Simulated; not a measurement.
# GaP (F-43m): free strain along [111] against strain, fitted and tested on a withheld row

System: GaP (F-43m), 1 P and 1 Ga in the cell. From the study “GaP (F-43m) under biaxial strain in the (111) plane”.

Method: DFT LDA, scalar-relativistic, plane waves, PAW; PAW set soft_1. Settings shared by all rows: cutoff 420 eV. The PAW files were made for PBE; the program adapts parts of them to the functional of the run, but their partial waves stay those of PBE, an approximation that was not tested in this session. Only the zone centre was solved, so an instability at another wavevector cannot show here.

Stress is positive in compression; energies are extrapolated to zero smearing, and E0 is that at rest; the axis is the normal of the plane; the edges not held and the atoms are relaxed in each cell.

Computed values, one withheld:

```csv
strain (%),free strain along [111] (%)
-4,2.005
-3,1.475
-2,0.964
-1,0.473
0,0.000
1,-0.452
2,-0.885
3,-1.300
4,?
```

Q: Fit the rows given and predict the free strain along [111] at strain = 4 %.

**Law.** A free edge answers a strain in proportion at first, so a cubic holds the ratio and its change. In symbols, y = c0 + c1 x + c2 x² + c3 x³, both in %, with free strain along [111] in %.

**Fit.** Least squares on 8 rows gives c0 = 6.6450e-4, c1 = -0.46234, c2 = 0.0096515 and c3 = -1.0101e-5.

```csv
strain (%),computed,fit,computed − fit
-4,2.005,2.0051,-0.0001
-3,1.475,1.4748,0.0002
-2,0.964,0.9640,0.0000
-1,0.473,0.4727,0.0003
0,0.000,0.0007,-0.0007
1,-0.452,-0.4520,0.0000
2,-0.885,-0.8855,0.0005
3,-1.300,-1.2998,-0.0002
```

At zero strain the ratio is −c1 = 0.462, the biaxial relaxation ratio of this plane.

**Prediction.** At strain = 4 % the law predicts -1.6949 %. The computed value is -1.695 %, within one unit of its last digit of the prediction. The row lies beyond the fitted rows, so this is an extrapolation. The miss is of the size of the rounding of the printed values.

Wall times in the study that this comes from, which may hold more runs than are used here (LDA, GaP, 2 atoms, cutoff 420 eV), all on 4 threads of Intel Xeon 6975P-C (Granite Rapids), shared host:

| run | k-mesh | runs | wall time |
| --- | --- | --- | --- |
| cell relaxation | 8×8×8 | 1 | 2.4 s |
| cell relaxation | 12×12×12 | 9 | 1.4 to 6.9 s each |
| DFPT phonons | 12×12×12 | 9 | 17 to 23 s each |

[Logs are printed without paths, hosts, clocks, repeated set-up lines and the standing remarks that a program may print on its own settings, such as how far it seeks lower states.]

[Hosts, paths, dates, database ids (printed as entryN), source tags and the programs' standing remarks are cut or masked in the printed files.]
